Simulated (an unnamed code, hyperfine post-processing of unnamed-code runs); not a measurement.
# From spin density to shift: 31P in LiMnPO4

A spin-polarised calculation (DFT, PBEsol+U, plane-wave PAW, default files (PAW set soft_2), collinear spin, scalar-relativistic; the unnamed code) with all Mn moments parallel (S = 2.5 each) puts a spin density ρ↑ − ρ↓ of 0.2841 e/Å³, counted along the moments, at one P nucleus (5 Mn through links of 98° (2) and 122 to 124° (4)). Take g = 2, spin-only moments and Θ = 0 K (a pure Curie law); γ/2π of 31P is 17.2515 MHz/T.

**Task.** Find the contact field, the hyperfine constant and the contact shift at 320 K and 290 K, supposing that the crystal is a paramagnet with these local moments at both.

1. A spin density ρ_s carries a moment density μB ρ_s, and the contact field is B_c = (2μ₀/3) μB ρ_s. For 1 e/Å³ that is 7.769 T, so B_c = 2.207 T.

2. With H = A S·I summed over the ions, A = γB_c/(2πS) = 17.2515 × 2.207 / 2.5 = 15.2 MHz.

3. In a field B0 the paramagnet reaches only a fraction of saturation, M/M_sat = g μB (S + 1) B0 / [3 k_B (T − Θ)]. At 320 K this is 4.8979e-03 per tesla, or 4.60 % at 9.4 T.

4. The shift is that fraction of B_c over B0, so B0 drops out: δ = 2.207 × 4.8979e-03 × 10⁶ = 10800 ppm at 320 K.

5. At 290 K it scales by (320 − Θ)/(290 − Θ) = 1.103, to 11900 ppm.

6. The sign says that the spin at the nucleus is parallel to the Mn moments, as where half-filled orbitals delocalise onto the site. Over this level and the 2 others of the session's ladder with the same moment and an open gap (any hybrids aside), the field runs from 2.21 to 2.30 T. Spin flips in this cell gave a rough Θ of -56 K, not relied on, which would scale the first shift by 0.85. Orbital and pseudocontact parts are not included.

The run (unnamed code, SCF and fields at the nuclei, PBEsol+U, spin-polarised, LiMnPO4, 14 atoms, k-mesh 5×5×5, cutoff 420 eV) took 12 s on 4 threads of Intel Xeon 6975P-C (Granite Rapids), shared host.

[Hosts, paths, dates, database ids (printed as entryN), source tags and the programs' standing remarks are cut or masked in the printed files.]
